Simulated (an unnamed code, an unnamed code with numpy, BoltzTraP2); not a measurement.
**SiGe: deformation potentials from strained cells**

What does a small strain do to the gap and valleys of SiGe? The cell was relaxed beforehand at this level; its volume lies 0.3 % under that of the starting entry.

Program: the unnamed code. Level of theory: DFT PBEsol, scalar-relativistic, plane waves, PAW. Results are calculated unless marked as measured.

This is a report of a sequence of runs, with most program output left out.

## Step 1: The structure

Symmetry: P6_3mc, No. 186, hexagonal system. Conventional cell: a = 3.901 Å, b = 3.901 Å, c = 6.443 Å, α = 90.00°, β = 90.00°, γ = 120.00°. Nearest to Si lie 4 Ge at 2.39 to 2.41 Å. Nearest to Ge lie 4 Si at 2.39 to 2.41 Å. Farther neighbours are not listed.

Structure file:

```cif
data_structure
_symmetry_space_group_name_H-M 'P 1'
_symmetry_Int_Tables_number 1
_cell_length_a 3.9006
_cell_length_b 3.9006
_cell_length_c 6.4434
_cell_angle_alpha 90.000
_cell_angle_beta 90.000
_cell_angle_gamma 120.000
_cell_volume 84.90
loop_
_atom_site_label
_atom_site_type_symbol
_atom_site_fract_x
_atom_site_fract_y
_atom_site_fract_z
_atom_site_occupancy
Si1 Si 0.66667 0.33333 0.87455 1
Si2 Si 0.33333 0.66667 0.37455 1
Ge3 Ge 0.66667 0.33333 0.50045 1
Ge4 Ge 0.33333 0.66667 0.00045 1
```

## Step 2: Tight relaxation

The runs that follow take small differences, which need a base closer to rest than an ordinary relaxation gives.

Input file input.yaml:

```yaml
crystal:
  lattice:
    - [3.900596677, 2.884e-07, 0.0]
    - [-1.9502985883, 3.378015668, 0.0]
    - [0.0, 0.0, 6.4433924256]
  atoms:
    - { symbol: Si, position: [0.6666666667, 0.3333333333, 0.8745463383] }
    - { symbol: Si, position: [0.3333333333, 0.6666666667, 0.3745463383] }
    - { symbol: Ge, position: [0.6666666667, 0.3333333333, 0.5004526617] }
    - { symbol: Ge, position: [0.3333333333, 0.6666666667, 0.0004526617] }
kpoints:
  mp_grid: { grid: [12, 12, 6] }
hamiltonian:
  xc: pbesol
scf:
  occupations: { method: fixed }
output:
  forces: true
  stress: true
  eigenvalues: true
relax:
  adjacent_minimum: "off"
  f_tol: 0.001
  max_steps: 60
  cell: { stress_tol: 0.01 }
```

The run is started by

```
> dft run input.yaml --threads 2 --pin off --max-ram 5120MiB --backend cpu --events-out ev --progress --plain --runs-dir out
```

It took 15 s on 2 threads of Intel Xeon at 2.60GHz (Ice Lake), shared host; peak memory 0.48 GiB.

Little changed from the start: no atom moved by 0.005 Å and no cell edge by 0.1 %.

This step gave:

- free energy: -9749.8662 eV
- pressure: 7.93e-6 GPa
- energy per atom: -2437.4665 eV
- volume per atom: 21.23 Å³
- VBM k: 0, 0, 0
- CBM k: 0, -0.5, 0
- gap on the ground-state mesh: 0.3476 eV
- direct gap on the ground-state mesh: 0.4055 eV

## Step 3: Effective masses

The curvature is taken from levels at small steps around each extremum, in 13 directions and at two step lengths.

Input file input.yaml:

```yaml
crystal:
  lattice:
    - [3.900335559, 2.884e-07, 0.0]
    - [-1.9501680293, 3.3777895332, 0.0]
    - [0.0, 0.0, 6.4443341073]
  atoms:
    - { symbol: Si, position: [0.6666666667, 0.3333333333, 0.8745218481] }
    - { symbol: Si, position: [0.3333333333, 0.6666666667, 0.3745218481] }
    - { symbol: Ge, position: [0.6666666667, 0.3333333333, 0.5004771519] }
    - { symbol: Ge, position: [0.3333333333, 0.6666666667, 0.0004771519] }
kpoints:
  mp_grid: { grid: [12, 12, 6] }
hamiltonian:
  xc: pbesol
scf:
  occupations: { method: gaussian, width: 0.01 }
  n_extra_bands: 10
output:
  eigenvalues: true
  eigenstates:
    kpoints:
      - [0.0, -0.5, 0.0]
      - [0.004966061, -0.502483031, 0.0]
      - [0.0, -0.495699265, 0.0]
      - [0.0, -0.5, 0.008205181]
      - [0.003511536, -0.498714689, 0.0]
      - [0.003511535, -0.504796847, 0.0]
      - [0.003511536, -0.501755768, 0.005801939]
      - [0.003511536, -0.501755768, -0.005801939]
      [... 204 more points cut here ...]
checkpoint:
  read: start.run
  write: ck
  compress: false
  write_wavefunctions: false
  write_every: 100000
```

Run time: 16 s. Hardware: 2 threads; peak memory 0.56 GiB; 31 s of CPU time.

This step gave:

```yaml
gap: 0.3476 eV
least_direct_gap_at_the_extrema: 0.4055 eV
```

Principal masses from central differences at 0.008 and 0.03 1/Å; none where several bands meet, where no mass tensor could be fitted or where the gap at the point is too small for a parabola. Band extrema:

```tsv
band	point	k1	k2	k3	valleys in the zone	degeneracy	E - E_VBM (eV)	direct gap there (eV)	m1 (m_e)	m2 (m_e)	m3 (m_e)	DOS mass of one valley (m_e)	conductivity mass (m_e)	non-parabolicity (1/eV)
conduction	M	0	-0.5	0	3	1	0.3476	1.879	0.108	1.16	1.17	0.527	0.273	0.2
conduction	(0,0.41,0.35)	0	0.4065	0.3458	12	1	0.3665	2.405	0.145	0.185	1.38	0.334	0.231	-
conduction	Γ	0	0	0	1	1	0.4055	0.4055	0.0901	0.0901	1.09	0.207	0.13	0.57
valence	Γ	0	0	0	1	2	0	0.4055	-	-	-	-	-	-
```

The refined gap is 0.348 eV, within a few meV of the value on the ground-state mesh.

## Step 4: Strained cell: uniform, +0.5 %

Uniform scaling of the cell gives the volume potentials and the stiffness against it.

The cell differs from the one that the last finished run ended in (a 3.900 → 3.920 Å, b 3.900 → 3.920 Å, c 6.444 → 6.477 Å).

Input file input.yaml:

```yaml
crystal:
  lattice:
    - [3.9198372368, 2.898e-07, 0.0]
    - [-1.9599188694, 3.3946784809, 0.0]
    - [0.0, 0.0, 6.4765557778]
  atoms:
    - { symbol: Si, position: [0.6666666667, 0.3333333333, 0.8745218481] }
    - { symbol: Si, position: [0.3333333333, 0.6666666667, 0.3745218481] }
    - { symbol: Ge, position: [0.6666666667, 0.3333333333, 0.5004771519] }
    - { symbol: Ge, position: [0.3333333333, 0.6666666667, 0.0004771519] }
kpoints:
  mp_grid: { grid: [9, 9, 4] }
hamiltonian:
  xc: pbesol
scf:
  occupations: { method: gaussian, width: 0.01 }
  n_extra_bands: 8
output:
  forces: true
  stress: true
  eigenvalues: true
  eigenstates:
    kpoints:
      - [0.5, 0.5, 0.0]
      - [0.0, 0.5, 0.0]
      - [0.5, 0.0, 0.0]
      - [-0.406524835, 0.406524835, -0.345794178]
      - [-0.406524835, 0.406524835, 0.345794178]
      - [0.0, -0.406524835, -0.345794178]
      - [0.0, -0.406524835, 0.345794178]
      - [-0.406524835, 0.0, -0.345794178]
      - [-0.406524835, 0.0, 0.345794178]
      - [0.0, 0.0, 0.0]
      - [0.0, 0.0, 0.0]
  write_potential: true
  volumetric_format: npy
relax:
  adjacent_minimum: "off"
  f_tol: 0.002
  max_steps: 30
```

It took 6.6 s on 2 threads; peak memory 0.43 GiB.

No atom moved by 0.005 Å in the relaxation.

From the run's Fermi level; bands 1 to 18 are filled. Levels at the listed points:

```tsv
k1	k2	k3	band 16 (eV)	band 17 (eV)	band 18 (eV)	band 19 (eV)	band 20 (eV)	band 21 (eV)
0.5	0.5	0	-3.312	-3.16	-1.69	0.1895	1.743	3.012
0	0.5	0	-3.312	-3.16	-1.69	0.1895	1.743	3.012
0.5	0	0	-3.312	-3.16	-1.69	0.1895	1.743	3.012
-0.4065	0.4065	-0.3458	-2.9	-2.263	-2.187	0.1863	0.809	1.833
-0.4065	0.4065	0.3458	-2.9	-2.263	-2.187	0.1863	0.809	1.833
0	-0.4065	-0.3458	-2.9	-2.263	-2.187	0.1863	0.809	1.833
0	-0.4065	0.3458	-2.9	-2.263	-2.187	0.1863	0.809	1.833
-0.4065	0	-0.3458	-2.9	-2.263	-2.187	0.1863	0.809	1.833
-0.4065	0	0.3458	-2.9	-2.263	-2.187	0.1863	0.809	1.833
0	0	0	-0.4902	-0.1826	-0.1826	0.1824	1.159	1.854
0	0	0	-0.4902	-0.1826	-0.1826	0.1824	1.159	1.854
```

The pressure is -1.18 GPa.

## Step 5: Strained cell: uniform, -0.5 %

The same strain reversed: the difference of the two runs gives the linear term.

The cell differs from the one that the last finished run ended in (a 3.920 → 3.881 Å, b 3.920 → 3.881 Å, c 6.477 → 6.412 Å).

input.yaml: that of step 4 with these lines changed.

```diff
@@ -2,5 +2,5 @@
   lattice:
-    - [3.9198372368, 2.898e-07, 0.0]
-    - [-1.9599188694, 3.3946784809, 0.0]
-    - [0.0, 0.0, 6.4765557778]
+    - [3.8808338813, 2.87e-07, 0.0]
+    - [-1.9404171891, 3.3609005855, 0.0]
+    - [0.0, 0.0, 6.4121124367]
   atoms:
```

It took 6.1 s on 2 threads; peak memory 0.43 GiB.

Hardly anything moved in the relaxation; the energy changed by under 0.2 meV an atom.

From the run's Fermi level; bands 1 to 18 are filled. Levels at the listed points:

```tsv
k1	k2	k3	band 16 (eV)	band 17 (eV)	band 18 (eV)	band 19 (eV)	band 20 (eV)	band 21 (eV)
0.5	0.5	0	-3.412	-3.278	-1.734	0.1434	1.815	2.996
0	0.5	0	-3.412	-3.278	-1.734	0.1434	1.815	2.996
0.5	0	0	-3.412	-3.278	-1.734	0.1434	1.815	2.996
-0.4065	0.4065	-0.3458	-2.988	-2.332	-2.251	0.1851	0.8115	1.801
-0.4065	0.4065	0.3458	-2.988	-2.332	-2.251	0.1851	0.8115	1.801
0	-0.4065	-0.3458	-2.988	-2.332	-2.251	0.1851	0.8115	1.801
0	-0.4065	0.3458	-2.988	-2.332	-2.251	0.1851	0.8115	1.801
-0.4065	0	-0.3458	-2.988	-2.332	-2.251	0.1851	0.8115	1.801
-0.4065	0	0.3458	-2.988	-2.332	-2.251	0.1851	0.8115	1.801
0	0	0	-0.5079	-0.1784	-0.1784	0.2676	1.426	1.842
0	0	0	-0.5079	-0.1784	-0.1784	0.2676	1.426	1.842
```

The pressure is 1.25 GPa.

## Step 6: Strained cell: along x, +0.5 %

A stretch along x gives the potentials and stresses for that axis.

The cell differs from the one that the last finished run ended in (a 3.881 → 3.920 Å, b 3.881 → 3.905 Å, c 6.412 → 6.444 Å).

input.yaml: that of step 5 with these lines changed.

```diff
@@ -2,5 +2,5 @@
   lattice:
-    - [3.8808338813, 2.87e-07, 0.0]
-    - [-1.9404171891, 3.3609005855, 0.0]
-    - [0.0, 0.0, 6.4121124367]
+    - [3.9198372368, 2.884e-07, 0.0]
+    - [-1.9599188694, 3.3777895332, 0.0]
+    - [0.0, 0.0, 6.4443341073]
   atoms:
```

It took 17 s on 2 threads; peak memory 0.5 GiB.

Hardly anything moved in the relaxation; the energy changed by under 0.2 meV an atom.

From the run's Fermi level; bands 1 to 18 are filled. Levels at the listed points:

```tsv
k1	k2	k3	band 16 (eV)	band 17 (eV)	band 18 (eV)	band 19 (eV)	band 20 (eV)	band 21 (eV)
0.5	0.5	0	-3.334	-3.196	-1.684	0.1855	1.799	3.034
0	0.5	0	-3.384	-3.185	-1.734	0.1262	1.728	3.007
0.5	0	0	-3.334	-3.196	-1.684	0.1855	1.799	3.034
-0.4065	0.4065	-0.3458	-2.917	-2.272	-2.192	0.2065	0.8262	1.835
-0.4065	0.4065	0.3458	-2.917	-2.272	-2.192	0.2065	0.8262	1.835
0	-0.4065	-0.3458	-2.967	-2.266	-2.241	0.1676	0.7804	1.821
0	-0.4065	0.3458	-2.967	-2.266	-2.241	0.1676	0.7804	1.821
-0.4065	0	-0.3458	-2.917	-2.272	-2.192	0.2065	0.8262	1.835
-0.4065	0	0.3458	-2.917	-2.272	-2.192	0.2065	0.8262	1.835
0	0	0	-0.4772	-0.2032	-0.1608	0.1842	1.274	1.83
0	0	0	-0.4772	-0.2032	-0.1608	0.1842	1.274	1.83
```

## Step 7: Strained cell: along x, -0.5 %

The opposite sign, so that central differences cancel the even orders.

The cell differs from the one that the last finished run ended in (a 3.920 → 3.881 Å, b 3.905 → 3.895 Å, γ 120.1 → 119.9°).

input.yaml: that of step 6 with these lines changed.

```diff
@@ -2,4 +2,4 @@
   lattice:
-    - [3.9198372368, 2.884e-07, 0.0]
-    - [-1.9599188694, 3.3777895332, 0.0]
+    - [3.8808338813, 2.884e-07, 0.0]
+    - [-1.9404171891, 3.3777895332, 0.0]
     - [0.0, 0.0, 6.4443341073]
```

Elapsed: 16 s, on 2 threads; peak memory 0.5 GiB.

No atom moved by 0.005 Å in the relaxation.

From the run's Fermi level; bands 1 to 18 are filled. Levels at the listed points:

```tsv
k1	k2	k3	band 16 (eV)	band 17 (eV)	band 18 (eV)	band 19 (eV)	band 20 (eV)	band 21 (eV)
0.5	0.5	0	-3.402	-3.253	-1.753	0.135	1.746	2.961
0	0.5	0	-3.35	-3.266	-1.702	0.1957	1.819	2.988
0.5	0	0	-3.402	-3.253	-1.753	0.135	1.746	2.961
-0.4065	0.4065	-0.3458	-2.984	-2.336	-2.258	0.1526	0.7815	1.786
-0.4065	0.4065	0.3458	-2.984	-2.336	-2.258	0.1526	0.7815	1.786
0	-0.4065	-0.3458	-2.933	-2.342	-2.208	0.1902	0.8281	1.802
0	-0.4065	0.3458	-2.933	-2.342	-2.208	0.1902	0.8281	1.802
-0.4065	0	-0.3458	-2.984	-2.336	-2.258	0.1526	0.7815	1.786
-0.4065	0	0.3458	-2.984	-2.336	-2.258	0.1526	0.7815	1.786
0	0	0	-0.5346	-0.214	-0.1694	0.2508	1.298	1.828
0	0	0	-0.5346	-0.214	-0.1694	0.2508	1.298	1.828
```

## Step 8: Strained cell: along z, +0.5 %

A stretch along z gives the potentials and stresses for that axis.

The cell differs from the one that the last finished run ended in (a 3.881 → 3.900 Å, c 6.444 → 6.477 Å; other edges change by under 0.2 %).

input.yaml: that of step 7 with these lines changed.

```diff
@@ -2,5 +2,5 @@
   lattice:
-    - [3.8808338813, 2.884e-07, 0.0]
-    - [-1.9404171891, 3.3777895332, 0.0]
-    - [0.0, 0.0, 6.4443341073]
+    - [3.900335559, 2.884e-07, 0.0]
+    - [-1.9501680293, 3.3777895332, 0.0]
+    - [0.0, 0.0, 6.4765557778]
   atoms:
```

It took 8.3 s on 2 threads; peak memory 0.43 GiB; 16 s of CPU time.

From the run's Fermi level; bands 1 to 18 are filled. Levels at the listed points:

```tsv
k1	k2	k3	band 16 (eV)	band 17 (eV)	band 18 (eV)	band 19 (eV)	band 20 (eV)	band 21 (eV)
0.5	0.5	0	-3.356	-3.235	-1.735	0.169	1.728	2.947
0	0.5	0	-3.356	-3.235	-1.735	0.169	1.728	2.947
0.5	0	0	-3.356	-3.235	-1.735	0.169	1.728	2.947
-0.4065	0.4065	-0.3458	-2.943	-2.341	-2.23	0.1478	0.7856	1.784
-0.4065	0.4065	0.3458	-2.943	-2.341	-2.23	0.1478	0.7856	1.784
0	-0.4065	-0.3458	-2.943	-2.341	-2.23	0.1478	0.7856	1.784
0	-0.4065	0.3458	-2.943	-2.341	-2.23	0.1478	0.7856	1.784
-0.4065	0	-0.3458	-2.943	-2.341	-2.23	0.1478	0.7856	1.784
-0.4065	0	0.3458	-2.943	-2.341	-2.23	0.1478	0.7856	1.784
0	0	0	-0.5567	-0.2026	-0.2026	0.2382	1.175	1.841
0	0	0	-0.5567	-0.2026	-0.2026	0.2382	1.175	1.841
```

## Step 9: Strained cell: along z, -0.5 %

The cell differs from the one that the last finished run ended in (c 6.477 → 6.412 Å).

input.yaml: that of step 8 with these lines changed.

```diff
@@ -4,3 +4,3 @@
     - [-1.9501680293, 3.3777895332, 0.0]
-    - [0.0, 0.0, 6.4765557778]
+    - [0.0, 0.0, 6.4121124367]
   atoms:
```

The job ended after 8.2 s (2 threads; peak memory 0.44 GiB).

From the run's Fermi level; bands 1 to 18 are filled. Levels at the listed points:

```tsv
k1	k2	k3	band 16 (eV)	band 17 (eV)	band 18 (eV)	band 19 (eV)	band 20 (eV)	band 21 (eV)
0.5	0.5	0	-3.387	-3.222	-1.708	0.144	1.81	3.042
0	0.5	0	-3.387	-3.222	-1.708	0.144	1.81	3.042
0.5	0	0	-3.387	-3.222	-1.708	0.144	1.81	3.042
-0.4065	0.4065	-0.3458	-2.965	-2.273	-2.228	0.203	0.8159	1.831
-0.4065	0.4065	0.3458	-2.965	-2.273	-2.228	0.203	0.8159	1.831
0	-0.4065	-0.3458	-2.965	-2.273	-2.228	0.203	0.8159	1.831
0	-0.4065	0.3458	-2.965	-2.273	-2.228	0.203	0.8159	1.831
-0.4065	0	-0.3458	-2.965	-2.273	-2.228	0.203	0.8159	1.831
-0.4065	0	0.3458	-2.965	-2.273	-2.228	0.203	0.8159	1.831
0	0	0	-0.4606	-0.1787	-0.1787	0.1902	1.393	1.835
0	0	0	-0.4606	-0.1787	-0.1787	0.1902	1.393	1.835
```

## Step 10: Deformation potentials

Levels of different cells share no zero. Differences between bands need none; single edges are taken against the potential at the nuclei and a deep semicore band.

This step: DFT PBEsol, scalar-relativistic, plane waves, PAW (unnamed code with numpy post-processing).

Numbers from this step:

```
modulus for uniform scaling (Voigt)     : 81.2 GPa
conduction volume potential             : 0.542 eV, from the deepest semicore band
valence volume potential                : -1.135 eV, from the deepest semicore band
longitudinal constants                  : 166.9, 166.9, 190.6 GPa, along x, y and z of the run's Cartesian frame, ions relaxed
effective acoustic potentials           : 6.05, 3.57 eV, electrons and holes, as the scattering model takes them: the volume part, with a shear part where a uniaxial potential or b and d were obtained; below cubic symmetry the r.m.s. over the strain directions that were run, each counted once
bulk modulus                            : 81.2 GPa
volume deformation potential of the gap : 1.677 eV, dE_gap/dlnV
pressure coefficient of the gap         : -20.1 meV/GPa
```

Central differences at +-0.005; hydro per unit volume strain; mean over a degenerate set; potential at the nuclei: smooth potential under a Gaussian of 0.2 Å, mean over atoms; neither reference gives absolute potentials. Deformation, by row:

```tsv
strain	band	point	kx (Å⁻¹)	ky (Å⁻¹)	kz (Å⁻¹)	dE/d(strain), from the electrostatic potential at the nuclei (eV)	the same from the deepest semicore band (eV)	lowest branch less the mean (eV)	highest branch less the mean (eV)
hydro	conduction	M	-0.805	0.465	0	1.254	0.542	-	-
hydro	conduction	(0,0.41,0.35)	-0.655	0.378	-0.337	-0.243	-0.954	-	-
hydro	conduction	Γ	0	0	0	-3.124	-3.836	-	-
hydro	valence	Γ	0	0	0	-0.423	-1.135	0	0
xx	conduction	M	-0.805	0.465	0	2.501	1.792	-	-
xx	conduction	M	0	-0.93	0	-9.507	-10.22	-	-
xx	conduction	(0,0.41,0.35)	-0.655	0.378	-0.337	2.836	2.126	-	-
xx	conduction	(0,0.41,0.35)	0	-0.756	-0.337	-4.811	-5.52	-	-
xx	conduction	Γ	0	0	0	-9.215	-9.925	-	-
xx	valence	Γ	0	0	0	-1.582	-2.291	-4.349	4.349
zz	conduction	M	-0.805	0.465	0	6.733	6.023	-	-
zz	conduction	(0,0.41,0.35)	-0.655	0.378	-0.337	-1.297	-2.007	-	-
zz	conduction	Γ	0	0	0	9.03	8.32	-	-
zz	valence	Γ	0	0	0	1.839	1.129	0	0
```

One per cent more volume, by uniform scaling, moves the gap of 0.35 eV by +17 meV.

## Step 11: Summary of results

* modulus for uniform scaling (Voigt): 81.2 GPa
* conduction volume potential: 0.542 eV, from the deepest semicore band
* valence volume potential: -1.135 eV, from the deepest semicore band
* longitudinal constants: 166.9, 166.9, 190.6 GPa, along x, y and z of the run's Cartesian frame, ions relaxed
* effective acoustic potentials: 6.05, 3.57 eV, electrons and holes, as the scattering model takes them: the volume part, with a shear part where a uniaxial potential or b and d were obtained; below cubic symmetry the r.m.s. over the strain directions that were run, each counted once
* bulk modulus: 81.2 GPa
* volume deformation potential of the gap: 1.677 eV, dE_gap/dlnV
* pressure coefficient of the gap: -20.1 meV/GPa

The gap changes by 1.68 eV per unit of uniform volume strain, and by -20 meV per GPa of hydrostatic pressure. Uniform shrinking of the cell narrows the gap. Differences between bands need no reference. Shifts of a single edge depend on the reference, and neither one used here is absolute. The order of the valleys is fragile: by their volume potentials in PBEsol the k = (0, 0.41, 0.35) valley drops below the M valley at a volume change of about +1.3 %. Spin–orbit coupling is left out, which can shift and split bands of the heavier elements.

[Launcher and loader lines and one remark on files are left out of these logs.]

[Logs are printed without paths, hosts, clocks, repeated set-up lines and the standing remarks that a program may print on its own settings, such as how far it seeks lower states.]

[Hosts, paths, dates, database ids (printed as entryN), source tags and the programs' standing remarks are cut or masked in the printed files.]
